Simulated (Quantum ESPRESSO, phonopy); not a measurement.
## LiBr: gap against volume, fitted and tested on a withheld row

System: LiBr, 1 Li and 1 Br in the cell, space group Fm-3m. From the study “LiBr (Fm-3m): phonons against volume”.

Method: DFT PBE+D3(BJ), scalar-relativistic, plane waves, GBRV ultrasoft pseudopotentials (Quantum ESPRESSO 7.5). Settings shared by all rows: cutoff 45 Ry. The supercell is 9.6 Å across at its narrowest and was not tested against a larger one: only its own wavevectors are exact, and acoustic branches between them, with the entropy at low temperature, can be off.

Results; the value marked ? is withheld:

| volume (Å³/atom) | gap (eV) |
| --- | --- |
| 19.064 | 5.347 |
| 19.453 | ? |
| 19.842 | 5.152 |
| 20.231 | 5.063 |
| 20.62 | 4.978 |
| 21.106 | 4.877 |

Fit the rows given and predict the gap at volume = 19.453 Å³/atom.

**Law.** While the same band edges bound the gap, it moves smoothly with the deformation; a parabola in u = ln(V/20.231) holds the slope and its change. In symbols, E_g = c0 + c1 u + c2 u², with gap in eV.

**Fit.** Least squares on 5 rows gives c0 = 5.06277, c1 = -4.548 and c2 = 3.93046.

| volume (Å³/atom) | u | computed | fit | computed − fit |
| --- | --- | --- | --- | --- |
| 19.064 | -0.059414 | 5.347 | 5.3469 | 0.0001 |
| 19.842 | -0.019415 | 5.152 | 5.1526 | -0.0006 |
| 20.231 | 0 | 5.063 | 5.0628 | 0.0002 |
| 20.62 | 0.019045 | 4.978 | 4.9776 | 0.0004 |
| 21.106 | 0.042341 | 4.877 | 4.8772 | -0.0002 |

The slope at u = 0 is -4.55 eV per unit of ln V, the volume deformation potential of the gap.

**Prediction.** At volume = 19.453 Å³/atom, u = -0.039215, so the law predicts 5.2472 eV. The computed value is 5.247 eV, within one unit of its last digit of the prediction. The row lies between fitted rows, so this is an interpolation. The miss is of the size of the rounding of the printed values.

Wall times in the study that this comes from, which may hold more runs than are used here (PBE+D3(BJ), LiBr, cutoff 45 Ry), on shared hosts:

| program | run | atoms | k-mesh | supercell | hardware | runs | wall time |
| --- | --- | --- | --- | --- | --- | --- | --- |
| Quantum ESPRESSO's pw.x | SCF | 2 | 6×6×6 | – | 4 MPI ranks of Intel Xeon Platinum 8488C (Sapphire Rapids) | 1 | 3.1 s |
| Quantum ESPRESSO's pw.x | cell relaxation | 2 | 8×8×8 | – | 4 MPI ranks of Intel Xeon Platinum 8488C (Sapphire Rapids) | 1 | 16 s |
| Quantum ESPRESSO's pw.x | SCF | 2 | 8×8×8 | – | 4 MPI ranks of Intel Xeon Platinum 8488C (Sapphire Rapids) | 6 | 3.3 to 4.5 s each |
| Quantum ESPRESSO's d3hess.x | Hessian of the dispersion term | 2 | 8×8×8 | – | 1 thread of Intel Xeon Platinum 8488C (Sapphire Rapids) | 6 | 2 to 2.9 s each |
| Quantum ESPRESSO's ph.x | phonons by linear response | 2 | 8×8×8 | – | 4 MPI ranks of Intel Xeon Platinum 8488C (Sapphire Rapids) | 6 | 28 to 39 s each |
| Quantum ESPRESSO's pw.x | SCF | 54 in the unit cell | 2×2×2 | 3×3×3 | 2 MPI ranks of Intel Xeon Platinum 8488C (Sapphire Rapids) | 7 | 20 to 26 min each |

Each time is that of one step. Some steps read the files of earlier runs, which need not all be listed here.

[Hosts, paths, dates, database ids (printed as entryN), source tags and the programs' standing remarks are cut or masked in the printed files.]

[A step with changed settings may run another functional than the one named; its input shows which.]
